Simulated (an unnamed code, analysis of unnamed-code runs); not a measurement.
# Monovacancy in Ni: vacancy formation, PBE-D3(BJ)

Aim: the vacancy formation of the monovacancy in Ni, to be set beside the measurement. Set-up: PBE-D3(BJ), 64-site cell, PBE-D3(BJ) lattice, 420 eV, k: 3x3x3 Gamma-centred. The model is a cell of 64 host atoms with 1 Ni taken out. The formation energy is the energy of the cell with the vacancy less that of the same number of atoms in the perfect cell.

What was measured. Vacancy formation energy: 1.6 eV (“Anomalous Diffusion along Metal/Ceramic Interfaces”, 2018, arxiv:1807.04708). The runs below try to reproduce this.

Main program and level: unnamed code; plane-wave PAW DFT, PBE-D3(BJ); relaxation of all atoms of a defect supercell.

### Step 1. Set-up

The cell holds 63 atoms: 63 Ni. Cell: a = 9.840 Å, b = 9.840 Å, c = 9.840 Å, α = 60.0°, β = 60.0°, γ = 60.0°. It derives from Ni (space group Fm-3m). Nearest the centre at fractional (0.500, 0.500, 0.500): Ni58 at 2.46 Å, Ni54 at 2.46 Å, Ni57 at 2.46 Å, Ni31 at 2.46 Å, Ni39 at 2.46 Å, Ni28 at 2.46 Å, Ni27 at 2.46 Å, Ni45 at 2.46 Å.

The host's primitive cell comes from a first run (plane-wave PAW DFT, PBE-D3(BJ); relaxation of the host's cell and atoms): vectors of 2.460, 2.460 and 2.460 Å. That is 10.53 Å³ an atom, 3.8 % under the diffraction cell's volume. The supercell is built on it.

### Step 2. Relaxation, charge 0

Every later number rests on the structure around the defect, so the atoms are relaxed at the host's lattice first.

The input, relax/input.yaml:

```yaml
relax:
  f_tol: 0.02
  max_steps: 80
  escape_saddle: false
crystal:
  lattice:
    - [0.0, 6.95767881, 6.95767881]
    - [6.95767881, 0.0, 6.95767881]
    - [6.95767881, 6.95767881, 0.0]
  atoms:
    - { symbol: Ni, position: [0.0, 0.0, 0.0], spin: 0.7 }
    - { symbol: Ni, position: [0.0, 0.0, 0.25], spin: 0.7 }
    - { symbol: Ni, position: [0.0, 0.0, 0.5], spin: 0.7 }
    - { symbol: Ni, position: [0.0, 0.0, 0.75], spin: 0.7 }
    - { symbol: Ni, position: [0.0, 0.25, 0.0], spin: 0.7 }
    - { symbol: Ni, position: [0.0, 0.25, 0.25], spin: 0.7 }
    - { symbol: Ni, position: [0.0, 0.25, 0.5], spin: 0.7 }
    - { symbol: Ni, position: [0.0, 0.25, 0.75], spin: 0.7 }
    - { symbol: Ni, position: [0.0, 0.5, 0.0], spin: 0.7 }
    - { symbol: Ni, position: [0.0, 0.5, 0.25], spin: 0.7 }
    - { symbol: Ni, position: [0.0, 0.5, 0.5], spin: 0.7 }
    - { symbol: Ni, position: [0.0, 0.5, 0.75], spin: 0.7 }
    - { symbol: Ni, position: [0.0, 0.75, 0.0], spin: 0.7 }
    - { symbol: Ni, position: [0.0, 0.75, 0.25], spin: 0.7 }
    - { symbol: Ni, position: [0.0, 0.75, 0.5], spin: 0.7 }
    - { symbol: Ni, position: [0.0, 0.75, 0.75], spin: 0.7 }
    - { symbol: Ni, position: [0.25, 0.0, 0.0], spin: 0.7 }
    - { symbol: Ni, position: [0.25, 0.0, 0.25], spin: 0.7 }
    - { symbol: Ni, position: [0.25, 0.0, 0.5], spin: 0.7 }
    - { symbol: Ni, position: [0.25, 0.0, 0.75], spin: 0.7 }
    - { symbol: Ni, position: [0.25, 0.25, 0.0], spin: 0.7 }
    - { symbol: Ni, position: [0.25, 0.25, 0.25], spin: 0.7 }
    - { symbol: Ni, position: [0.25, 0.25, 0.5], spin: 0.7 }
    - { symbol: Ni, position: [0.25, 0.25, 0.75], spin: 0.7 }
    - { symbol: Ni, position: [0.25, 0.5, 0.0], spin: 0.7 }
    - { symbol: Ni, position: [0.25, 0.5, 0.25], spin: 0.7 }
    - { symbol: Ni, position: [0.25, 0.5, 0.5], spin: 0.7 }
    - { symbol: Ni, position: [0.25, 0.5, 0.75], spin: 0.7 }
    - { symbol: Ni, position: [0.25, 0.75, 0.0], spin: 0.7 }
    - { symbol: Ni, position: [0.25, 0.75, 0.25], spin: 0.7 }
    - { symbol: Ni, position: [0.25, 0.75, 0.5], spin: 0.7 }
    - { symbol: Ni, position: [0.25, 0.75, 0.75], spin: 0.7 }
    - { symbol: Ni, position: [0.5, 0.0, 0.0], spin: 0.7 }
    - { symbol: Ni, position: [0.5, 0.0, 0.25], spin: 0.7 }
    - { symbol: Ni, position: [0.5, 0.0, 0.5], spin: 0.7 }
    - { symbol: Ni, position: [0.5, 0.0, 0.75], spin: 0.7 }
    - { symbol: Ni, position: [0.5, 0.25, 0.0], spin: 0.7 }
    - { symbol: Ni, position: [0.5, 0.25, 0.25], spin: 0.7 }
    - { symbol: Ni, position: [0.5, 0.25, 0.5], spin: 0.7 }
    - { symbol: Ni, position: [0.5, 0.25, 0.75], spin: 0.7 }
    - { symbol: Ni, position: [0.5, 0.5, 0.0], spin: 0.7 }
    - { symbol: Ni, position: [0.5, 0.5, 0.25], spin: 0.7 }
    - { symbol: Ni, position: [0.5, 0.5, 0.75], spin: 0.7 }
    - { symbol: Ni, position: [0.5, 0.75, 0.0], spin: 0.7 }
    - { symbol: Ni, position: [0.5, 0.75, 0.25], spin: 0.7 }
    - { symbol: Ni, position: [0.5, 0.75, 0.5], spin: 0.7 }
    - { symbol: Ni, position: [0.5, 0.75, 0.75], spin: 0.7 }
    - { symbol: Ni, position: [0.75, 0.0, 0.0], spin: 0.7 }
    - { symbol: Ni, position: [0.75, 0.0, 0.25], spin: 0.7 }
    - { symbol: Ni, position: [0.75, 0.0, 0.5], spin: 0.7 }
    - { symbol: Ni, position: [0.75, 0.0, 0.75], spin: 0.7 }
    - { symbol: Ni, position: [0.75, 0.25, 0.0], spin: 0.7 }
    - { symbol: Ni, position: [0.75, 0.25, 0.25], spin: 0.7 }
    - { symbol: Ni, position: [0.75, 0.25, 0.5], spin: 0.7 }
    - { symbol: Ni, position: [0.75, 0.25, 0.75], spin: 0.7 }
    - { symbol: Ni, position: [0.75, 0.5, 0.0], spin: 0.7 }
    - { symbol: Ni, position: [0.75, 0.5, 0.25], spin: 0.7 }
    - { symbol: Ni, position: [0.75, 0.5, 0.5], spin: 0.7 }
    - { symbol: Ni, position: [0.75, 0.5, 0.75], spin: 0.7 }
    - { symbol: Ni, position: [0.75, 0.75, 0.0], spin: 0.7 }
    - { symbol: Ni, position: [0.75, 0.75, 0.25], spin: 0.7 }
    - { symbol: Ni, position: [0.75, 0.75, 0.5], spin: 0.7 }
    - { symbol: Ni, position: [0.75, 0.75, 0.75], spin: 0.7 }
basis:
  ecutwfc: 420
  xc_grid: 2
hamiltonian:
  xc: pbe
  dispersion: d3bj
kpoints:
  mp_grid: { grid: [3, 3, 3] }
magnetization:
  spin_polarized: true
scf:
  occupations: { method: methfessel_paxton, width: 0.1 }
  max_iter: 120
output:
  forces: true
checkpoint:
  write: "../relax.run"
  compress: false
  write_wavefunctions: true
  write_every: 100000
```

Started as:

```
$ dft run input.yaml --threads 4 --pin off --max-ram 14131MiB --backend cpu --events-out ev --progress --plain --runs-dir out
```

Numbers of over 12 decimals in the logs are rounded to 6 here.

The program printed:

```text
[... repeated set-up lines and file paths are left out, and long positions are rounded to six places ...]
Engine: dft, aarch64-unknown-linux-gnu
Pseudopotentials: kind: paw
Pseudopotential: Ni, paw, valence charge 18, recommended cutoff 420 eV (normal), Ni.paw
Functional definition: PBE
  parameter kappa = 0.804
  parameter beta = 0.066725
  exchange = pbe_x(kappa = kappa, mu = beta*pi^2/3)
  correlation = pbe_c(beta = beta)
Crystal: 63 atoms, lattice volume = 673.633 Å³
Basis set: ecut = 420 eV, 13323 PW (Γ), exchange–correlation on 144×144×144 points (8 copies of the dense FFT grid, shifted against one another)
Bands: 707, of which v1, the nominal top of the filled ones, is band 567 counted from 1 (566 counted from 0)
Symmetry: 48 space group operations
Space group: Fm-3m (ITA 225), of the structure as read, at distance tolerance 8.8e-5 Å
Magnetic group: BNS 225.116 (UNI 1618), of the structure as read, at distance tolerance 8.8e-5 Å
k-points: 4 of 27
Non-local potential: Ni, projectors of the file, l = 0: 3, l = 1: 2, l = 2: 3, l = 3: 1
PAW form: soft (Blöchl's): semilocal exchange-correlation on the pseudo side does not see the compensation charge
PAW one-centre angular grid: Ni, 590 points (default); XC on 64 Gauss nodes
Initial density: superposition of atomic densities (chi_scale 0.1, normalization cell)
Starting moments: Σ|m| = 44.1 μB on 63 of 63 sites
Initial wavefunctions: pseudopotential atomic-orbital guess
Functional: x = pbe(κ = 0.804, μ = 0.219515), c = pbe(β = 0.066725)
iter 1 solved again at ethr=3.05e-3 eV; its pass at ethr=3.10e-3 eV (dr2=3.45e1 eV) is discarded
SCF iter   1: F=—  HF=-367878.150750 eV  |F-HF|=—  |Δ(HF+E_count)|=         —  Δρ=7.81e-2 (↑1.66e-2 ↓7.81e-2)  dr2=3.46e1  dr2_m=6.59e0  M=49.330 μB ∫|m|=51.379 μB  β_m=0.30  ethr=3.05e-3  ⟨swp⟩=2.0  Hψ=23863  notcnv=0
Mixer restart at iter 1: flushing history
preconditioner: auto → Kerker (q_TF=auto, 2.976 Å⁻¹)  [metal: Δε(μ)=0.008 eV  Ē_g=8.359 eV  σ=0.100 eV  W_gap=0.05  n_scr=306 (ndim 8)  ℏωp=35.9 eV  f_vac=0.003  D(μ)=96.02/eV (n_scr^D=1458)]
spin=Collinear: Kerker preconditioning applied to the charge; magnetization (m = ρ↑ − ρ↓) channel mixes plain (no charge-response kernel on spin).
SCF iter   2: F=—  HF=-367874.963662 eV  |F-HF|=—  |Δ(HF+E_count)|=    3.19e0  Δρ=3.00e-2 (↑3.00e-2 ↓2.22e-2)  dr2=1.87e0  dr2_m=3.35e0  M=48.468 μB ∫|m|=51.225 μB  β_m=0.33  ethr=3.05e-3  ⟨swp⟩=2.8  Hψ=8992  notcnv=0
SCF iter   3: F=—  HF=-367896.503487 eV  |F-HF|=—  |Δ(HF+E_count)|=    2.15e1  Δρ=2.64e-2 (↑2.64e-2 ↓1.06e-2)  dr2=2.56e0  dr2_m=1.39e0  M=47.259 μB ∫|m|=50.941 μB  β_m=0.66  ethr=1.65e-4  ⟨swp⟩=2.0  Hψ=8648  notcnv=0  defer=881
SCF iter   4: F=—  HF=-367928.652351 eV  |F-HF|=—  |Δ(HF+E_count)|=    3.21e1  Δρ=1.92e-2 (↑1.83e-2 ↓1.92e-2)  dr2=6.64e0  dr2_m=3.01e-2  M=44.601 μB ∫|m|=50.102 μB  β_m=0.83  ethr=1.65e-4  ⟨swp⟩=2.5  Hψ=9078  notcnv=0  defer=881
SCF iter   5: F=—  HF=-367930.735735 eV  |F-HF|=—  |Δ(HF+E_count)|=    2.08e0  Δρ=1.54e-2 (↑1.07e-2 ↓1.54e-2)  dr2=2.91e0  dr2_m=4.01e-2  M=43.461 μB ∫|m|=49.265 μB  β_m=0.59  ethr=1.65e-4  ⟨swp⟩=2.0  Hψ=9118  notcnv=0  defer=880
SCF iter   6: F=—  HF=-367930.335361 eV  |F-HF|=—  |Δ(HF+E_count)|=   4.00e-1  Δρ=2.52e-3 (↑1.93e-3 ↓2.52e-3)  dr2=3.39e-1  dr2_m=2.02e-3  M=43.431 μB ∫|m|=49.235 μB  β_m=0.70  ethr=1.65e-4  ⟨swp⟩=2.0  Hψ=9727  notcnv=0  defer=880
SCF iter   7: F=—  HF=-367930.387785 eV  |F-HF|=—  |Δ(HF+E_count)|=         —  Δρ=1.40e-3 (↑1.19e-3 ↓1.40e-3)  dr2=4.15e-2  dr2_m=6.46e-3  M=42.996 μB ∫|m|=48.832 μB  β_m=0.70  ethr=2.99e-5  ⟨swp⟩=2.0  Hψ=7241  notcnv=0  defer=880
Mixer restart at iter 7: flushing history
SCF iter   8: F=—  HF=-367930.392182 eV  |F-HF|=—  |Δ(HF+E_count)|=   4.40e-3  Δρ=1.78e-3 (↑7.79e-4 ↓1.78e-3)  dr2=3.78e-2  dr2_m=3.94e-3  M=42.854 μB ∫|m|=48.692 μB  β_m=0.84  ethr=3.66e-6  ⟨swp⟩=2.0  Hψ=8651  notcnv=0  defer=880
SCF iter   9: F=—  HF=-367930.398837 eV  |F-HF|=—  |Δ(HF+E_count)|=   6.66e-3  Δρ=2.17e-3 (↑1.36e-3 ↓2.17e-3)  dr2=5.75e-2  dr2_m=2.17e-3  M=42.848 μB ∫|m|=48.682 μB  β_m=0.51  ethr=3.33e-6  ⟨swp⟩=2.1  Hψ=9834  notcnv=0  defer=880
SCF iter  10: F=—  HF=-367930.387888 eV  |F-HF|=—  |Δ(HF+E_count)|=   1.09e-2  Δρ=4.49e-4 (↑3.24e-4 ↓4.49e-4)  dr2=3.85e-3  dr2_m=1.02e-4  M=42.766 μB ∫|m|=48.595 μB  β_m=0.56  ethr=3.33e-6  ⟨swp⟩=2.0  Hψ=7953  notcnv=0  defer=880
SCF iter  11: F=—  HF=-367930.387279 eV  |F-HF|=—  |Δ(HF+E_count)|=   6.09e-4  Δρ=2.42e-4 (↑1.71e-4 ↓2.42e-4)  dr2=1.55e-3  dr2_m=1.12e-4  M=42.744 μB ∫|m|=48.571 μB  β_m=0.74  ethr=3.39e-7  ⟨swp⟩=2.0  Hψ=8249  notcnv=0  defer=880
SCF iter  12: F=—  HF=-367930.388015 eV  |F-HF|=—  |Δ(HF+E_count)|=   7.36e-4  Δρ=4.35e-4 (↑1.36e-4 ↓4.35e-4)  dr2=2.05e-3  dr2_m=1.97e-4  M=42.801 μB ∫|m|=48.627 μB  β_m=0.87  ethr=1.37e-7  ⟨swp⟩=2.0  Hψ=8046  notcnv=0  defer=880
SCF iter  13: F=—  HF=-367930.388153 eV  |F-HF|=—  |Δ(HF+E_count)|=   1.38e-4  Δρ=5.49e-4 (↑2.25e-4 ↓5.49e-4)  dr2=2.61e-3  dr2_m=1.87e-4  M=42.820 μB ∫|m|=48.648 μB  β_m=0.62  ethr=1.37e-7  ⟨swp⟩=2.0  Hψ=9760  notcnv=0  defer=880
SCF iter  14: F=—  HF=-367930.387837 eV  |F-HF|=—  |Δ(HF+E_count)|=   3.16e-4  Δρ=7.29e-5 (↑6.05e-5 ↓7.29e-5)  dr2=1.07e-4  dr2_m=2.56e-6  M=42.805 μB ∫|m|=48.634 μB  β_m=0.73  ethr=1.37e-7  ⟨swp⟩=2.0  Hψ=9890  notcnv=0  defer=880
SCF iter  15: F=—  HF=-367930.387838 eV  |F-HF|=—  |Δ(HF+E_count)|=   1.01e-6  Δρ=4.45e-5 (↑1.90e-5 ↓4.45e-5)  dr2=8.54e-6  dr2_m=4.63e-6  M=42.803 μB ∫|m|=48.632 μB  β_m=0.85  ethr=9.41e-9  ⟨swp⟩=2.0  Hψ=8756  notcnv=0  defer=880
SCF iter  16: F=—  HF=-367930.126193 eV  |F-HF|=—  |Δ(HF+E_count)|=         —  Δρ=2.19e-3 (↑1.61e-3 ↓2.19e-3)  dr2=3.75e-3  dr2_m=2.11e-2  M=43.535 μB ∫|m|=49.292 μB  β_m=0.85  ethr=7.53e-10  ⟨swp⟩=2.0  Hψ=10205  notcnv=0  defer=880
Mixer restart at iter 16: flushing history
iteration 16: the input's own smearing fills from here on; a Gaussian of 0.1 eV has filled iterations ahead of it
SCF iter  17: F=—  HF=-367930.133889 eV  |F-HF|=—  |Δ(HF+E_count)|=   7.70e-3  S|Δr|=    0.00e0  Δρ=3.71e-3 (↑1.33e-3 ↓3.71e-3)  dr2=1.51e-1  dr2_m=1.72e-2  M=43.721 μB ∫|m|=49.526 μB  β_m=0.89  ethr=7.53e-10  ⟨swp⟩=3.9  Hψ=14956  notcnv=0  defer=880  recentre
SCF iter  18: F=—  HF=-367930.144262 eV  |F-HF|=—  |Δ(HF+E_count)|=   1.04e-2  S|Δr|=    0.00e0  Δρ=6.85e-3 (↑1.72e-3 ↓6.85e-3)  dr2=5.38e-1  dr2_m=4.82e-2  M=43.786 μB ∫|m|=49.597 μB  β_m=0.72  ethr=7.53e-10  ⟨swp⟩=4.6  Hψ=19690  notcnv=0  defer=880
[...]
SCF iter  24: F=—  HF=-367930.131019 eV  |F-HF|=—  |Δ(HF+E_count)|=   6.86e-6  S|Δr|=    0.00e0  Δρ=1.39e-4 (↑3.13e-5 ↓1.39e-4)  dr2=1.73e-4  dr2_m=2.02e-5  M=43.943 μB ∫|m|=49.835 μB  β_m=0.26  ethr=7.53e-10  ⟨swp⟩=2.0  Hψ=9244  notcnv=0  defer=880  recentre
SCF iter  25: F=-367930.131010 eV  HF=-367930.131014 eV  |F-HF|=3.73e-6  |Δ(HF+E_count)|=   5.13e-6  S|Δr|=    0.00e0  Δρ=3.26e-5 (↑1.08e-5 ↓3.26e-5)  dr2=5.22e-6  dr2_m=1.71e-6  M=43.943 μB ∫|m|=49.838 μB  ethr=7.53e-10  ⟨swp⟩=2.0  Hψ=16283  notcnv=0
SCF 1 converged in 25 iterations: F = -367930.131010 eV  dr2 = 5.22e-6
  greatest PAW one-centre occupation: 1.001 electrons in one spin orbital (limit 2), on the Ni atom at site 57 (counted from 0), in its partial waves of l = 1
relax step   1: F+E_penalty+E_count = -367930.13100991 eV  Δ(F+E_penalty+E_count) = +0.000e0 eV  max|allowed force component| = 2.221e-1 eV/Å  Δτ_max = 0.0000 Å  (25 SCF iters, dr2 threshold 1.00e-5 eV, accepted)
[... the SCF cycles and remarks between the steps are left out from here to the last step ...]
relax step   2: F+E_penalty+E_count = -367930.17095208 eV  Δ(F+E_penalty+E_count) = -3.994e-2 eV  max|allowed force component| = 1.519e-1 eV/Å  Δτ_max = 0.0111 Å  (17 SCF iters, dr2 threshold 3.08e-6 eV, accepted)
relax step   3: F+E_penalty+E_count = -367930.20276305 eV  Δ(F+E_penalty+E_count) = -3.181e-2 eV  max|allowed force component| = 8.496e-3 eV/Å  Δτ_max = 0.0231 Å  (19 SCF iters, dr2 threshold 1.44e-6 eV, accepted)
iter 1 solved again at ethr=1.26e-10 eV; its pass at ethr=3.10e-3 eV (dr2=1.42e-6 eV) is discarded
SCF iter   1: F=—  HF=-367930.202764 eV  |F-HF|=—  |Δ(HF+E_count)|=         —  Δρ=1.05e-5 (↑3.01e-6 ↓1.05e-5)  dr2=1.43e-6  dr2_m=1.56e-7  M=43.917 μB ∫|m|=49.819 μB  β_m=0.30  ethr=1.26e-10  ⟨swp⟩=1.0  Hψ=15623  notcnv=0  defer=654
SCF iter   2: F=—  HF=-367930.202764 eV  |F-HF|=—  |Δ(HF+E_count)|=   9.68e-8  S|Δr|=    0.00e0  Δρ=1.74e-5 (↑5.59e-6 ↓1.74e-5)  dr2=3.41e-6  dr2_m=2.41e-7  M=43.917 μB ∫|m|=49.819 μB  β_m=0.30  ethr=1.26e-10  ⟨swp⟩=2.0  Hψ=6627  notcnv=0  defer=654
SCF iter   3: F=—  HF=-367930.202764 eV  |F-HF|=—  |Δ(HF+E_count)|=   9.95e-8  S|Δr|=    0.00e0  Δρ=7.70e-6 (↑1.88e-6 ↓7.70e-6)  dr2=9.19e-7  dr2_m=8.92e-8  M=43.917 μB ∫|m|=49.819 μB  β_m=0.34  ethr=1.26e-10  ⟨swp⟩=2.0  Hψ=6286  notcnv=0  defer=654
SCF iter   4: F=—  HF=-367930.202764 eV  |F-HF|=—  |Δ(HF+E_count)|=   5.48e-8  S|Δr|=    0.00e0  Δρ=1.20e-5 (↑3.61e-6 ↓1.20e-5)  dr2=1.49e-6  dr2_m=1.24e-7  M=43.917 μB ∫|m|=49.819 μB  β_m=0.23  ethr=8.10e-11  ⟨swp⟩=2.0  Hψ=6320  notcnv=0  defer=654
SCF iter   5: F=—  HF=-367930.202764 eV  |F-HF|=—  |Δ(HF+E_count)|=   4.88e-8  S|Δr|=    0.00e0  Δρ=3.86e-6 (↑8.77e-7 ↓3.86e-6)  dr2=2.87e-7  dr2_m=1.78e-8  M=43.917 μB ∫|m|=49.819 μB  β_m=0.24  ethr=8.10e-11  ⟨swp⟩=2.0  Hψ=6348  notcnv=0  defer=654
SCF iter   6: F=—  HF=-367930.202764 eV  |F-HF|=—  |Δ(HF+E_count)|=   3.09e-9  S|Δr|=    0.00e0  Δρ=3.02e-6 (↑8.82e-7 ↓3.02e-6)  dr2=1.77e-7  dr2_m=8.96e-9  M=43.917 μB ∫|m|=49.819 μB  β_m=0.20  ethr=2.53e-11  ⟨swp⟩=1.0  Hψ=4776  notcnv=0  defer=654
SCF iter   7: F=-367930.202764 eV  HF=-367930.202764 eV  |F-HF|=4.31e-9  |Δ(HF+E_count)|=   5.82e-9  S|Δr|=    0.00e0  Δρ=9.15e-7 (↑4.43e-7 ↓9.15e-7)  dr2=1.35e-8  dr2_m=1.42e-9  M=43.917 μB ∫|m|=49.819 μB  ethr=8.82e-12  ⟨swp⟩=1.9  Hψ=11150  notcnv=0
SCF 4 converged in 7 iterations: F = -367930.202764 eV  dr2 = 1.35e-8
relax step   4: F+E_penalty+E_count = -367930.20276430 eV  Δ(F+E_penalty+E_count) = -1.252e-6 eV  max|allowed force component| = 8.570e-3 eV/Å  Δτ_max = 0.0000 Å  (7 SCF iters, accepted)
NSCF: frozen V_eff on 4 k-points
the band table was solved once a step of the walk had ended and its energy, with any forces and stress, was formed, with the checks that follow a solve (17272 applications of the Hamiltonian). They found nothing against the state; [...]
SCF converged after 7 iterations
Stability not checked: this state was not tested for a lower state beside it, because cold or Methfessel-Paxton smearing, or corrected tetrahedra, fill the levels in a way that the test cannot read (fill_not_monotonic; see scf.lower_state_search)
Magnetization: 43.9169 μB (588.9585 up, 545.0415 down)
Absolute magnetization: 49.8727 μB (∫|ρ↑−ρ↓|, with the PAW one-centre terms)
Spin contamination: 0.4898 ħ² per cell (⟨S²⟩ above its minimum at these occupations)
Per-site moments (μB) at R_I (Å): [(0.730500, 1.015414), (0.737170, 1.014012), (0.753409, 1.014012), [... 60 left out ...]
Free energy (F): -367930.202764 eV
Harris-Foulkes:  -367930.202764 eV  (|F-HF|=4.31e-9)
Internal energy: -367930.215499 eV  (E = F + TS)
E sigma→0 (E₀):  -367930.205948 eV
Entropy (-TS):   0.012734 eV (0.202 meV/atom)
Fermi energy:    18.582111 eV
--- Per-component energies (eV) ---
  E_band       = -17541.869076
  E_kinetic    = 17800.398924
  E_local      = -216658.870384  (includes V_loc(G=0)·N_el)
  E_nonlocal   = 40013.554237
  E_hartree    = 90621.182377
  E_xc         = -5359.158433
  E_vxc        = -6911.756117  (∫ρ·V_xc dr)
  E_paw        = -102641.643520  (= ΣΔE_a)
  E_vpaw       = -33027.591612  (= ΣTr[D̂ρ^β])
  E_aug_tail   = 0.034928  (compensation charges beyond the density's cutoff)
  E_ewald      = -191676.018841
  E_disp       = -29.694787  (pairwise vdW)
  E_smearing   = 0.012734  (= −TS)
  E_closure    = 0.000000  (closes the sum)
  Σ components = -367930.202764   (vs F -367930.202764, Δ=0.00e0)
--- Forces (eV/Å), atoms counted from 1 ---
  atom   1  Ni     0.00000000     0.00000000     0.00000000
  atom   2  Ni     0.00265387     0.00265387    -0.00000000
  [... 24 atoms left out ...]
  atom  27  Ni     0.00000000    -0.00246849    -0.00246849
  atom  28  Ni     0.00246849     0.00000000    -0.00246849
  [... 2 atoms left out ...]
  atom  31  Ni     0.00246849    -0.00246849    -0.00000000
  [... 8 atoms left out ...]
  atom  40  Ni     0.00000000     0.00246849    -0.00246849
  [... 1 atom left out ...]
  atom  42  Ni    -0.00246849    -0.00246849     0.00000000
  atom  43  Ni     0.00246849     0.00246849    -0.00000000
  [... 1 atom left out ...]
  atom  45  Ni     0.00000000    -0.00246849     0.00246849
  [... 8 atoms left out ...]
  atom  54  Ni    -0.00246849     0.00246849     0.00000000
  [... 2 atoms left out ...]
  atom  57  Ni    -0.00246849     0.00000000     0.00246849
  atom  58  Ni    -0.00000000     0.00246849     0.00246849
  [... 5 atoms left out ...]
  max |Σ_I F_I| component: 9.87e-18 eV/Å
--- Band table (eV; the first three rows and the last of 8) ---
  k-point 0 ↑: bands = ["-85.2082", "-85.1979", "-85.1979", "-85.1979", [... 699 left out ...] "31.8022", "33.2283", "33.2614", "33.2614"]
  k-point 1 ↑: bands = ["-85.2063", "-85.2016", "-85.1978", "-85.1978", [... 699 left out ...] "31.5479", "31.5479", "32.0717", "32.0908"]
  [... further k-points left out ...]
--- Relaxed structure (4 steps of the walk, 4 accepted, 0 SCFs on fresh bases) ---
  F+E_penalty+E_count = -367930.20276430 eV   max|allowed force component| = 8.570e-3 eV/Å
  atoms:
    - { symbol: Ni, position: [0, 0, 0] }
    - { symbol: Ni, position: [0, 0, 0.250173] }
    [... 24 atoms left out ...]
    - { symbol: Ni, position: [0.253475, 0.5, 0.500000] }
    - { symbol: Ni, position: [0.253475, 0.500000, 0.746525] }
    [... 2 atoms left out ...]
    - { symbol: Ni, position: [0.253475, 0.746525, 0.500000] }
    [... 8 atoms left out ...]
    - { symbol: Ni, position: [0.500000, 0.253475, 0.746525] }
    [... 1 atom left out ...]
    - { symbol: Ni, position: [0.5, 0.5, 0.253475] }
    - { symbol: Ni, position: [0.5, 0.5, 0.746525] }
    [... 1 atom left out ...]
    - { symbol: Ni, position: [0.500000, 0.746525, 0.253475] }
    [... 8 atoms left out ...]
    - { symbol: Ni, position: [0.746525, 0.253475, 0.500000] }
    [... 2 atoms left out ...]
    - { symbol: Ni, position: [0.746525, 0.500000, 0.253475] }
    - { symbol: Ni, position: [0.746525, 0.5, 0.500000] }
    [... 5 atoms left out ...]
```

The job ended after 18 min (4 threads of Arm Neoverse V2, shared host; peak memory 11 GiB).

(Continued in part 2 of 2.)

[Logs are printed without paths, hosts, clocks, repeated set-up lines and the standing remarks that a program may print on its own settings, such as how far it seeks lower states.]

[Hosts, paths, dates, database ids (printed as entryN), source tags and the programs' standing remarks are cut or masked in the printed files.]

[For some hosts the program warned that the k-mesh of the response run may be too coarse for force constants and the static dielectric constant; such warnings are not shown here.]
